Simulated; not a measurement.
# SrAl2S4 (Cccm): V_Al, q = 0

Wanted: the geometry of V_Al at charge 0 in SrAl2S4 (Cccm), and the states that it brings. We take a cell of 56 host atoms with 1 Al taken out.

Calculated with an electronic-structure code; plane-wave PAW DFT, PBEsol; relaxation and single points of a defect supercell.

## Step 1: Starting point

The cell holds 55 atoms: 8 Sr, 15 Al and 32 S. Its edges and angles: a = 14.695 Å, b = 11.978 Å, c = 11.937 Å, α = 75.8°, β = 52.2°, γ = 52.0°. It derives from SrAl2S4 (space group Cccm). Nearest the centre at fractional (0.619, 0.381, 0.620): S30 at 2.25 Å, S47 at 2.27 Å, S53 at 2.27 Å, S27 at 2.29 Å, Al13 at 2.95 Å, Al14 at 2.98 Å, S25 at 3.71 Å, Sr4 at 3.76 Å.

The host's dielectric constants go in as inputs: (5.15, 4.65, 4.64) for the electrons alone, (9.32, 8.46, 7.92) with the ions, computed on the host (DFPT, PBEsol).

The cell's shortest repeat is 11.8 Å.

Spin is on, and the cell's moment is fixed at 1 μB.

## Step 2: Geometry, PBEsol

Random displacements of about 0.05 Å break the site symmetry at the start, so that the relaxation can reach a distorted minimum if there is one. Forces are taken at one point at (¼, ¼, ¼). The electron count is odd, so at least one spin is unpaired; this run locks the moment at 1 μB.

q0_M1.relax/input.yaml reads:

```yaml
crystal:
  lattice:
    - [0.0, 10.36681709, 10.41477452]
    - [5.91708563, 0.0, 10.41477452]
    - [5.91708563, 10.36681709, 0.0]
  atoms:
    - { symbol: Sr, position: [0.375, 0.875, 0.125] }
    - { symbol: Sr, position: [0.375, 0.875, 0.625] }
    - { symbol: Sr, position: [0.875, 0.375, 0.125] }
    - { symbol: Sr, position: [0.875, 0.375, 0.625] }
    - { symbol: Sr, position: [0.125, 0.625, 0.375] }
    - { symbol: Sr, position: [0.125, 0.625, 0.875] }
    - { symbol: Sr, position: [0.625, 0.125, 0.375] }
    - { symbol: Sr, position: [0.625, 0.125, 0.875] }
    - { symbol: Al, position: [0.11860939, 0.88139061, 0.11981368] }
    - { symbol: Al, position: [0.11860939, 0.88139061, 0.61981368] }
    - { symbol: Al, position: [0.61860939, 0.38139061, 0.11981368] }
    - { symbol: Al, position: [0.38139061, 0.61860939, 0.38018632] }
    - { symbol: Al, position: [0.38139061, 0.61860939, 0.88018632] }
    - { symbol: Al, position: [0.88139061, 0.11860939, 0.38018632] }
    - { symbol: Al, position: [0.88139061, 0.11860939, 0.88018632] }
    - { symbol: Al, position: [0.36981368, 0.13018632, 0.36860939] }
    - { symbol: Al, position: [0.36981368, 0.13018632, 0.86860939] }
    - { symbol: Al, position: [0.86981368, 0.63018632, 0.36860939] }
    - { symbol: Al, position: [0.86981368, 0.63018632, 0.86860939] }
    - { symbol: Al, position: [0.13018632, 0.36981368, 0.13139061] }
    - { symbol: Al, position: [0.13018632, 0.36981368, 0.63139061] }
    - { symbol: Al, position: [0.63018632, 0.86981368, 0.13139061] }
    - { symbol: Al, position: [0.63018632, 0.86981368, 0.63139061] }
    - { symbol: S, position: [0.32363615, 0.67636385, 0.09106717] }
    - { symbol: S, position: [0.32363615, 0.67636385, 0.59106717] }
    - { symbol: S, position: [0.82363615, 0.17636385, 0.09106717] }
    - { symbol: S, position: [0.82363615, 0.17636385, 0.59106717] }
    - { symbol: S, position: [0.17636385, 0.82363615, 0.40893283] }
    - { symbol: S, position: [0.17636385, 0.82363615, 0.90893283] }
    - { symbol: S, position: [0.67636385, 0.32363615, 0.40893283] }
    - { symbol: S, position: [0.67636385, 0.32363615, 0.90893283] }
    - { symbol: S, position: [0.34106717, 0.15893283, 0.07363615] }
    - { symbol: S, position: [0.34106717, 0.15893283, 0.57363615] }
    - { symbol: S, position: [0.84106717, 0.65893283, 0.07363615] }
    - { symbol: S, position: [0.84106717, 0.65893283, 0.57363615] }
    - { symbol: S, position: [0.15893283, 0.34106717, 0.42636385] }
    - { symbol: S, position: [0.15893283, 0.34106717, 0.92636385] }
    - { symbol: S, position: [0.65893283, 0.84106717, 0.42636385] }
    - { symbol: S, position: [0.65893283, 0.84106717, 0.92636385] }
    - { symbol: S, position: [0.41743096, 0.91743096, 0.33256904] }
    - { symbol: S, position: [0.41743096, 0.91743096, 0.83256904] }
    - { symbol: S, position: [0.91743096, 0.41743096, 0.33256904] }
    - { symbol: S, position: [0.91743096, 0.41743096, 0.83256904] }
    - { symbol: S, position: [0.08256904, 0.08256904, 0.16743096] }
    - { symbol: S, position: [0.08256904, 0.08256904, 0.66743096] }
    - { symbol: S, position: [0.58256904, 0.58256904, 0.16743096] }
    - { symbol: S, position: [0.58256904, 0.58256904, 0.66743096] }
    - { symbol: S, position: [0.08256904, 0.58256904, 0.16743096] }
    - { symbol: S, position: [0.08256904, 0.58256904, 0.66743096] }
    - { symbol: S, position: [0.58256904, 0.08256904, 0.16743096] }
    - { symbol: S, position: [0.58256904, 0.08256904, 0.66743096] }
    - { symbol: S, position: [0.41743096, 0.41743096, 0.33256904] }
    - { symbol: S, position: [0.41743096, 0.41743096, 0.83256904] }
    - { symbol: S, position: [0.91743096, 0.91743096, 0.33256904] }
    - { symbol: S, position: [0.91743096, 0.91743096, 0.83256904] }
  host:
    repeats: [1, 1, 1]
    atoms:
      - { symbol: Sr, position: [0.375, 0.875, 0.125] }
      - { symbol: Sr, position: [0.375, 0.875, 0.625] }
      # ... 54 more atoms of the perfect host
basis:
  ecutwfc: 420
  xc_grid: 2
hamiltonian:
  xc: pbesol
kpoints:
  mp_grid: { grid: [1, 1, 1], shift: [0.25, 0.25, 0.25] }
magnetization:
  spin_polarized: true
  initial_magnetization: 1
  spin_locking: { lock_magnetization: hard }
scf:
  occupations: { method: fixed }
  max_iter: 100
output:
  forces: true
  charged_corrections:
    epsilon: [5.15, 4.65, 4.64]
    static_epsilon: [9.32, 8.46, 7.92]
    defect_position: [0.619155, 0.380845, 0.62021]
relax:
  f_tol: 0.02
  max_steps: 80
  random_displacement: { amplitude: 0.05, seed: 4406 }
checkpoint:
  write: "../q0_M1.relax.run"
  compress: false
  write_wavefunctions: true
  write_every: 100000
```

The run is started by

```bash
> dft run input.yaml --threads 8 --pin off --max-ram 22609MiB --backend cpu --events-out ev --progress --plain --runs-dir out
```

Numbers of over 12 decimals in the logs are rounded to 6 here.

The program printed:

```text
[... repeated set-up lines and file paths are left out, and long positions are rounded to six places ...]
Engine: dft, aarch64-unknown-linux-gnu
Pseudopotentials: kind: paw
Pseudopotential: Sr, paw, valence charge 10, recommended cutoff 420 eV (normal), Sr.paw
Pseudopotential: Al, paw, valence charge 3, recommended cutoff 420 eV (normal), Al.paw
Pseudopotential: S, paw, valence charge 6, recommended cutoff 420 eV (normal), S.paw
Functional definition: PBEsol
  exchange = pbesol_x
  correlation = pbesol_c
Crystal: 55 atoms, lattice volume = 1277.713 Å³
Basis set: ecut = 420 eV, 24919 PW (Γ), exchange–correlation on 200×162×160 points (8 copies of the dense FFT grid, shifted against one another)
Bands: 214, of which v1, the nominal top of the filled ones, is band 159 counted from 1 (158 counted from 0)
Symmetry: 1 space group operations
k-points: 1
Non-local potential: Sr, projectors of the file, l = 0: 3, l = 1: 2, l = 2: 2
Non-local potential: Al, projectors of the file, l = 0: 2, l = 1: 2, l = 2: 1
Non-local potential: S, projectors of the file, l = 0: 2, l = 1: 2, l = 2: 2
PAW form: soft (Blöchl's): semilocal exchange-correlation on the pseudo side does not see the compensation charge
PAW frozen core: Sr, regenerated for the run's functional, and the local potential with it (the file was generated under x = pbe(κ = 0.804, μ = 0.219515), c = pbe(β = 0.066725))
PAW frozen core: Al, regenerated for the run's functional, and the local potential with it (the file was generated under x = pbe(κ = 0.804, μ = 0.219515), c = pbe(β = 0.066725))
PAW frozen core: S, regenerated for the run's functional, and the local potential with it (the file was generated under x = pbe(κ = 0.804, μ = 0.219515), c = pbe(β = 0.066725))
PAW one-centre angular grid: Sr, 110 points (default); XC on 64 Gauss nodes
PAW one-centre angular grid: Al, 110 points (default); XC on 64 Gauss nodes
PAW one-centre angular grid: S, 110 points (default); XC on 64 Gauss nodes
Initial density: superposition of atomic densities (chi_scale 0.1, normalization cell, long waves kept (reshape's long-wave potential 0.05 eV rms))
Starting moments: Σ|m| = 1 μB on 55 of 55 sites
Initial wavefunctions: pseudopotential atomic-orbital guess
Functional: x = pbesol(κ = 0.804, μ = 0.123457), c = pbesol(β = 0.046)
SCF iter   1: F=—  HF=-64209.148614 eV  |F-HF|=—  |Δ(HF+E_count)|=         —  Δρ=1.94e-2 (↑1.88e-2 ↓1.94e-2)  dr2=3.19e1  dr2_m=1.03e-1  M=1.000 μB ∫|m|=1.020 μB  β_m=0.30  ethr=3.10e-3  ⟨swp⟩=9.0  Hψ=1510  notcnv=0  defer=106
preconditioner: auto → Resta (q_TF=auto, 2.163 Å⁻¹)  ε∞=4.0  [insulator: Δε(μ)=0.134 eV  Ē_g=9.560 eV  n_scr=192 (ndim 8)  ℏωp=16.5 eV  f_vac=0.000  ε∞_Penn≈4.0]
spin=Collinear: Resta preconditioning applied to the charge; magnetization (m = ρ↑ − ρ↓) channel mixes plain (no charge-response kernel on spin).
SCF iter   2: F=—  HF=-64203.369404 eV  |F-HF|=—  |Δ(HF+E_count)|=    5.78e0  Δρ=1.41e-2 (↑1.41e-2 ↓1.39e-2)  dr2=1.76e1  dr2_m=1.06e-1  M=1.000 μB ∫|m|=1.039 μB  β_m=0.57  ethr=3.10e-3  ⟨swp⟩=4.0  Hψ=759  notcnv=0  defer=103
SCF iter   3: F=—  HF=-64200.585819 eV  |F-HF|=—  |Δ(HF+E_count)|=    2.78e0  Δρ=1.16e-2 (↑1.13e-2 ↓1.16e-2)  dr2=2.04e1  dr2_m=4.30e-2  M=1.000 μB ∫|m|=1.112 μB  β_m=0.52  ethr=3.10e-3  ⟨swp⟩=3.5  Hψ=652  notcnv=0  defer=106
SCF iter   4: F=—  HF=-64198.023882 eV  |F-HF|=—  |Δ(HF+E_count)|=    2.56e0  Δρ=6.95e-3 (↑6.95e-3 ↓5.70e-3)  dr2=5.18e0  dr2_m=3.24e-2  M=1.000 μB ∫|m|=1.236 μB  β_m=0.55  ethr=3.10e-3  ⟨swp⟩=3.5  Hψ=627  notcnv=0  defer=102
SCF iter   5: F=—  HF=-64197.524540 eV  |F-HF|=—  |Δ(HF+E_count)|=   4.99e-1  Δρ=3.35e-3 (↑2.16e-3 ↓3.35e-3)  dr2=3.17e-1  dr2_m=4.34e-2  M=1.000 μB ∫|m|=1.968 μB  β_m=0.67  ethr=1.63e-3  ⟨swp⟩=3.0  Hψ=529  notcnv=0  defer=103
SCF iter   6: F=—  HF=-64197.790431 eV  |F-HF|=—  |Δ(HF+E_count)|=   2.66e-1  Δρ=4.78e-3 (↑4.24e-3 ↓4.78e-3)  dr2=2.69e0  dr2_m=8.78e-3  M=1.000 μB ∫|m|=1.989 μB  β_m=0.67  ethr=9.99e-5  ⟨swp⟩=3.5  Hψ=554  notcnv=0  defer=107
SCF iter   7: F=—  HF=-64197.630528 eV  |F-HF|=—  |Δ(HF+E_count)|=   1.60e-1  Δρ=3.01e-3 (↑1.18e-3 ↓3.01e-3)  dr2=3.67e-1  dr2_m=3.11e-2  M=1.000 μB ∫|m|=2.088 μB  β_m=0.68  ethr=9.99e-5  ⟨swp⟩=3.0  Hψ=594  notcnv=0  defer=107
SCF iter   8: F=—  HF=-64197.652396 eV  |F-HF|=—  |Δ(HF+E_count)|=   2.19e-2  Δρ=1.83e-3 (↑1.07e-3 ↓1.83e-3)  dr2=7.98e-2  dr2_m=1.85e-2  M=1.000 μB ∫|m|=2.307 μB  β_m=0.75  ethr=9.99e-5  ⟨swp⟩=3.0  Hψ=588  notcnv=0  defer=107
SCF iter   9: F=—  HF=-64197.686994 eV  |F-HF|=—  |Δ(HF+E_count)|=   3.46e-2  Δρ=1.06e-3 (↑1.06e-3 ↓9.76e-4)  dr2=1.24e-2  dr2_m=1.10e-2  M=1.000 μB ∫|m|=2.524 μB  β_m=0.88  ethr=2.52e-5  ⟨swp⟩=3.5  Hψ=551  notcnv=0  defer=107
SCF iter  10: F=—  HF=-64197.710903 eV  |F-HF|=—  |Δ(HF+E_count)|=   2.39e-2  Δρ=7.14e-4 (↑3.12e-4 ↓7.14e-4)  dr2=2.60e-2  dr2_m=1.59e-3  M=1.000 μB ∫|m|=2.743 μB  β_m=0.84  ethr=3.90e-6  ⟨swp⟩=4.0  Hψ=788  notcnv=0  defer=107
SCF iter  11: F=—  HF=-64197.709256 eV  |F-HF|=—  |Δ(HF+E_count)|=   1.65e-3  Δρ=3.21e-4 (↑1.57e-4 ↓3.21e-4)  dr2=6.12e-3  dr2_m=2.41e-4  M=1.000 μB ∫|m|=2.713 μB  β_m=0.92  ethr=3.90e-6  ⟨swp⟩=2.5  Hψ=547  notcnv=0  defer=107
SCF iter  12: F=—  HF=-64197.709904 eV  |F-HF|=—  |Δ(HF+E_count)|=   6.48e-4  Δρ=1.04e-4 (↑9.45e-5 ↓1.04e-4)  dr2=1.14e-3  dr2_m=3.24e-5  M=1.000 μB ∫|m|=2.689 μB  β_m=0.87  ethr=1.93e-6  ⟨swp⟩=2.5  Hψ=529  notcnv=0  defer=107
SCF iter  13: F=—  HF=-64197.709657 eV  |F-HF|=—  |Δ(HF+E_count)|=   2.47e-4  Δρ=1.37e-4 (↑5.84e-5 ↓1.37e-4)  dr2=2.82e-4  dr2_m=1.05e-4  M=1.000 μB ∫|m|=2.693 μB  β_m=0.94  ethr=3.59e-7  ⟨swp⟩=2.0  Hψ=542  notcnv=0  defer=107
SCF iter  14: F=—  HF=-64197.709900 eV  |F-HF|=—  |Δ(HF+E_count)|=   2.42e-4  Δρ=6.35e-5 (↑3.02e-5 ↓6.35e-5)  dr2=2.10e-4  dr2_m=1.32e-5  M=1.000 μB ∫|m|=2.678 μB  β_m=0.97  ethr=8.89e-8  ⟨swp⟩=2.5  Hψ=588  notcnv=0  defer=107
SCF iter  15: F=—  HF=-64197.709887 eV  |F-HF|=—  |Δ(HF+E_count)|=   1.31e-5  Δρ=2.90e-5 (↑2.90e-5 ↓1.24e-5)  dr2=1.90e-5  dr2_m=4.13e-6  M=1.000 μB ∫|m|=2.676 μB  β_m=0.98  ethr=6.62e-8  ⟨swp⟩=2.0  Hψ=544  notcnv=0  defer=107
SCF iter  16: F=—  HF=-64197.709893 eV  |F-HF|=—  |Δ(HF+E_count)|=   6.38e-6  Δρ=6.03e-6 (↑6.03e-6 ↓5.15e-6)  dr2=1.83e-6  dr2_m=1.78e-7  M=1.000 μB ∫|m|=2.677 μB  β_m=0.99  ethr=3.15e-9  ⟨swp⟩=4.0  Hψ=1157  notcnv=0
SCF iter  17: F=-64197.709893 eV  HF=-64197.709893 eV  |F-HF|=5.35e-7  |Δ(HF+E_count)|=   2.50e-7  Δρ=3.48e-6 (↑2.04e-6 ↓3.48e-6)  dr2=7.46e-7  dr2_m=3.90e-8  M=1.000 μB ∫|m|=2.678 μB  ethr=5.78e-10  ⟨swp⟩=3.0  Hψ=952  notcnv=0
SCF 1 converged in 17 iterations: F = -64197.709893 eV  dr2 = 7.46e-7
[...]
relax step   3: F+E_penalty+E_count = -64198.40462686 eV  Δ(F+E_penalty+E_count) = -1.777e-1 eV  max|allowed force component| = 1.931e-1 eV/Å  Δτ_max = 0.2000 Å  (8 SCF iters, dr2 threshold 1.87e-5 eV, accepted)
relax step   4: F+E_penalty+E_count = -64198.43428850 eV  Δ(F+E_penalty+E_count) = -2.966e-2 eV  max|allowed force component| = 2.284e-1 eV/Å  Δτ_max = 0.2000 Å  (10 SCF iters, dr2 threshold 4.64e-6 eV, accepted)
relax step   5: F+E_penalty+E_count = -64198.53727535 eV  Δ(F+E_penalty+E_count) = -1.030e-1 eV  max|allowed force component| = 4.397e-1 eV/Å  Δτ_max = 0.2000 Å  (10 SCF iters, dr2 threshold 6.49e-6 eV, accepted)
relax step   6: F+E_penalty+E_count = -64198.84709385 eV  Δ(F+E_penalty+E_count) = -3.098e-1 eV  max|allowed force component| = 1.198e0 eV/Å  Δτ_max = 0.1945 Å  (9 SCF iters, dr2 threshold 1.00e-4 eV, accepted)
relax step   7: F+E_penalty+E_count = -64199.34748506 eV  Δ(F+E_penalty+E_count) = -5.004e-1 eV  max|allowed force component| = 4.999e-1 eV/Å  Δτ_max = 0.1949 Å  (7 SCF iters, dr2 threshold 1.00e-4 eV, accepted)
relax step   8: F+E_penalty+E_count = -64199.43067740 eV  Δ(F+E_penalty+E_count) = -8.319e-2 eV  max|allowed force component| = 1.647e-1 eV/Å  Δτ_max = 0.2000 Å  (7 SCF iters, dr2 threshold 4.35e-5 eV, accepted)
relax step   9: F+E_penalty+E_count = -64199.43602357 eV  Δ(F+E_penalty+E_count) = -5.346e-3 eV  max|allowed force component| = 5.224e-2 eV/Å  Δτ_max = 0.0729 Å  (7 SCF iters, dr2 threshold 2.95e-6 eV, accepted)
relax step  10: F+E_penalty+E_count = -64199.43666815 eV  Δ(F+E_penalty+E_count) = -6.446e-4 eV  max|allowed force component| = 3.346e-2 eV/Å  Δτ_max = 0.0281 Å  (8 SCF iters, accepted)
SCF iter   1: F=—  HF=-64199.437666 eV  |F-HF|=—  |Δ(HF+E_count)|=         —  Δρ=1.99e-4 (↑1.69e-4 ↓1.99e-4)  dr2=2.45e-3  dr2_m=3.51e-5  M=1.000 μB ∫|m|=1.098 μB  β_m=0.30  ethr=9.12e-6  ⟨swp⟩=6.0  Hψ=809  notcnv=0  defer=107
SCF iter   2: F=—  HF=-64199.437409 eV  |F-HF|=—  |Δ(HF+E_count)|=   2.57e-4  Δρ=1.26e-4 (↑1.19e-4 ↓1.26e-4)  dr2=9.46e-4  dr2_m=6.50e-6  M=1.000 μB ∫|m|=1.099 μB  β_m=0.47  ethr=7.73e-7  ⟨swp⟩=2.0  Hψ=598  notcnv=0  defer=107
SCF iter   3: F=—  HF=-64199.437218 eV  |F-HF|=—  |Δ(HF+E_count)|=   1.91e-4  Δρ=1.15e-4 (↑5.16e-5 ↓1.15e-4)  dr2=6.30e-4  dr2_m=2.79e-5  M=1.000 μB ∫|m|=1.098 μB  β_m=0.44  ethr=2.98e-7  ⟨swp⟩=2.0  Hψ=633  notcnv=0  defer=106
SCF iter   4: F=—  HF=-64199.437165 eV  |F-HF|=—  |Δ(HF+E_count)|=   5.30e-5  Δρ=2.06e-5 (↑2.06e-5 ↓2.03e-5)  dr2=1.73e-5  dr2_m=1.66e-7  M=1.000 μB ∫|m|=1.098 μB  β_m=0.63  ethr=1.99e-7  ⟨swp⟩=2.0  Hψ=629  notcnv=0  defer=100
SCF iter   5: F=—  HF=-64199.438252 eV  |F-HF|=—  |Δ(HF+E_count)|=   1.09e-3  Δρ=4.30e-6 (↑4.30e-6 ↓4.30e-6)  dr2=1.46e-6  dr2_m=1.03e-8  M=1.000 μB ∫|m|=1.098 μB  β_m=0.65  ethr=5.46e-9  ⟨swp⟩=2.0  Hψ=647  notcnv=0  defer=96
SCF iter   6: F=—  HF=-64199.438253 eV  |F-HF|=—  |Δ(HF+E_count)|=   8.37e-7  Δρ=1.72e-6 (↑1.72e-6 ↓1.69e-6)  dr2=2.05e-7  dr2_m=4.76e-10  M=1.000 μB ∫|m|=1.098 μB  β_m=0.82  ethr=4.60e-10  ⟨swp⟩=2.0  Hψ=565  notcnv=0  defer=96
SCF iter   7: F=-64199.438253 eV  HF=-64199.438253 eV  |F-HF|=1.72e-8  |Δ(HF+E_count)|=   3.35e-7  Δρ=6.64e-7 (↑6.19e-7 ↓6.64e-7)  dr2=4.40e-8  dr2_m=5.25e-11  M=1.000 μB ∫|m|=1.098 μB  ethr=3.15e-11  ⟨swp⟩=4.0  Hψ=1369  notcnv=0
SCF 11 converged in 7 iterations: F = -64199.438253 eV  dr2 = 4.40e-8
relax step  11: F+E_penalty+E_count = -64199.43825338 eV  Δ(F+E_penalty+E_count) = -1.585e-3 eV  max|allowed force component| = 1.363e-2 eV/Å  Δτ_max = 0.0121 Å  (7 SCF iters, accepted)
NSCF: frozen V_eff on 1 k-points
the band table was solved once a step of the walk had ended and its energy, with any forces and stress, was formed, with the checks that follow a solve (2384 applications of the Hamiltonian). They found nothing against the state; [...]
SCF converged after 7 iterations
Stability checked in part: among states of this total moment the steps that led to this state did not find it unstable. No probe was made; neither looks for a lower state of another moment (fixed_total_moment; see scf.lower_state_search)
Magnetization: 1.0000 μB (159.0000 up, 158.0000 down)
Absolute magnetization: 1.0970 μB (∫|ρ↑−ρ↓|, with the PAW one-centre terms)
Spin contamination: 0.0028 ħ² per cell (⟨S²⟩ above its minimum at these occupations)
Per-site moments (μB) at R_I (Å): [(0.000379717, 1.260529), (0.000362868, 1.246043), (0.000107722, 1.254795), [... 52 left out ...]
Free energy (F): -64199.438253 eV
Harris-Foulkes:  -64199.438253 eV  (|F-HF|=1.72e-8)
Internal energy: -64199.438253 eV  (E = F + TS)
E sigma→0 (E₀):  -64199.438253 eV
Fermi energy:    4.592208 (↑ 4.532612, ↓ 4.592208) eV
--- Per-component energies (eV) ---
  E_band       = -1031.997398
  E_kinetic    = 5753.168514
  E_local      = -10403.748440  (includes V_loc(G=0)·N_el)
  E_nonlocal   = 2693.131036
  E_hartree    = 3010.851805
  E_xc         = -5057.512666
  E_vxc        = -4547.709740  (∫ρ·V_xc dr)
  E_paw        = -46672.520687  (= ΣΔE_a)
  E_vpaw       = -548.542232  (= ΣTr[D̂ρ^β])
  E_aug_tail   = 0.000002  (compensation charges beyond the density's cutoff)
  E_ewald      = -13526.152060
  E_core_change = 3.344242  (= ΣΔE_core)
  E_smearing   = -0.000000  (= −TS)
  E_closure    = 0.000000  (closes the sum)
  Σ components = -64199.438253   (vs F -64199.438253, Δ=0.00e0)
--- Forces (eV/Å), atoms counted from 1 ---
  atom   1  Sr     0.00138838    -0.00099322    -0.00025225
  atom   2  Sr    -0.00182062     0.00054783    -0.00093488
  [... 1 atom left out ...]
  atom   4  Sr     0.00158732     0.00229461    -0.00262346
  [... 3 atoms left out ...]
  atom   8  Sr     0.00035064    -0.00098251     0.00320584
  [... 4 atoms left out ...]
  atom  13  Al    -0.00186284     0.00128161     0.00043620
  atom  14  Al    -0.00211409    -0.00139292     0.00040529
  [... 10 atoms left out ...]
  atom  25  S     -0.00126293     0.00158617    -0.00014035
  [... 1 atom left out ...]
  atom  27  S      0.00059396    -0.01266156     0.00053060
  [... 2 atoms left out ...]
  atom  30  S      0.00429469     0.01363028    -0.00135591
  [... 11 atoms left out ...]
  atom  42  S      0.00108833    -0.00008951     0.00016717
  [... 4 atoms left out ...]
  atom  47  S     -0.00372744     0.00002805    -0.00165456
  [... 5 atoms left out ...]
  atom  53  S     -0.00357036     0.00041504     0.00039828
  [... 2 atoms left out ...]
  max |Σ_I F_I| component: 3.26e-5 eV/Å
--- Band table (eV) ---
  k-point 0 ↑: bands = ["-29.3939", "-29.3881", "-29.2272", "-29.2203", [... 206 left out ...] "10.4612", "10.5280", "10.5363", "10.6178"]
  k-point 0 ↓: bands = ["-29.3938", "-29.3880", "-29.2270", "-29.2208", [... 206 left out ...] "10.4661", "10.5391", "10.5444", "10.6269"]
--- Relaxed structure (11 steps of the walk, 11 accepted, 0 SCFs on fresh bases) ---
  F+E_penalty+E_count = -64199.43825338 eV   max|allowed force component| = 1.363e-2 eV/Å
  atoms:
    - { symbol: Sr, position: [0.382024, 0.869977, 0.120438] }
    - { symbol: Sr, position: [0.378476, 0.870544, 0.624301] }
    [... 1 atom left out ...]
    - { symbol: Sr, position: [0.862655, 0.385224, 0.627723] }
    [... 3 atoms left out ...]
    - { symbol: Sr, position: [0.615323, 0.137025, 0.875722] }
    [... 4 atoms left out ...]
    - { symbol: Al, position: [0.387422, 0.613715, 0.875091] }
    - { symbol: Al, position: [0.908833, 0.091797, 0.365568] }
    [... 10 atoms left out ...]
    - { symbol: S, position: [0.323354, 0.676836, 0.590019] }
    [... 1 atom left out ...]
    - { symbol: S, position: [0.770598, 0.230342, 0.578439] }
    [... 2 atoms left out ...]
    - { symbol: S, position: [0.689622, 0.311413, 0.453188] }
    [... 11 atoms left out ...]
    - { symbol: S, position: [0.922165, 0.415053, 0.329638] }
    [... 4 atoms left out ...]
    - { symbol: S, position: [0.577848, 0.592827, 0.673238] }
    [... 5 atoms left out ...]
    - { symbol: S, position: [0.404966, 0.423827, 0.847538] }
    [... 2 atoms left out ...]
```

Wall time 3.7 min (8 threads of Arm Neoverse V2, shared host); peak memory 3.2 GiB; 21 min of CPU time.

The steps of the relaxation:

| step | energy less that of the first step (eV) | largest force component (eV/Å) |
| --- | --- | --- |
| 1 | 0.0000 | 1.1092 |
| 2 | -0.5170 | 0.5475 |
| 3 | -0.6947 | 0.1931 |
| 4 | -0.7244 | 0.2284 |
| 5 | -0.8274 | 0.4397 |
| 6 | -1.1372 | 1.1982 |
| 7 | -1.6376 | 0.4999 |
| 8 | -1.7208 | 0.1647 |
| 9 | -1.7261 | 0.0522 |
| 10 | -1.7268 | 0.0335 |
| 11 | -1.7284 | 0.0136 |

The atoms that moved most (Å, from the sites as typed, ahead of the random displacement, the mean shift of all atoms taken out):

| atom | dx | dy | dz | length |
| --- | --- | --- | --- | --- |
| S27 | 0.242 | -0.691 | 0.006 | 0.732 |
| S30 | 0.187 | 0.586 | 0.007 | 0.616 |
| Al14 | -0.247 | 0.123 | 0.003 | 0.276 |
| S53 | 0.124 | 0.016 | -0.067 | 0.142 |
| Sr4 | 0.074 | -0.110 | -0.026 | 0.135 |
| Sr8 | 0.073 | -0.103 | 0.021 | 0.128 |
| S44 | -0.122 | 0.009 | 0.027 | 0.125 |
| S54 | -0.114 | 0.016 | -0.026 | 0.118 |

The largest force component ends at 0.0136 eV/Å, within the tolerance of 0.02 eV/Å. The energy fell by 1.73 eV, counted from the randomly displaced start.

Neighbours of the ideal centre at the end:

| atom | distance (Å) |
| --- | --- |
| S27 | 1.616 |
| S30 | 1.715 |
| S47 | 2.373 |
| S53 | 2.399 |
| Al13 | 2.896 |
| Al14 | 3.239 |
| Sr4 | 3.673 |
| Sr8 | 3.676 |
| S25 | 3.718 |

Among the atoms that came to bonding distance: S30–S27 2.15 Å (from 3.42).

(Part 1 of 2 ends here.)

[Logs are printed without paths, hosts, clocks, repeated set-up lines and the standing remarks that a program may print on its own settings, such as how far it seeks lower states.]

[Hosts, paths, dates, database ids (printed as entryN), source tags and the programs' standing remarks are cut or masked in the printed files.]

[A defect's name tells the site on which it was built; relaxed atoms can leave that site.]

[For some hosts the program warned that the k-mesh of the response run may be too coarse for force constants and the static dielectric constant; such warnings are not shown here.]
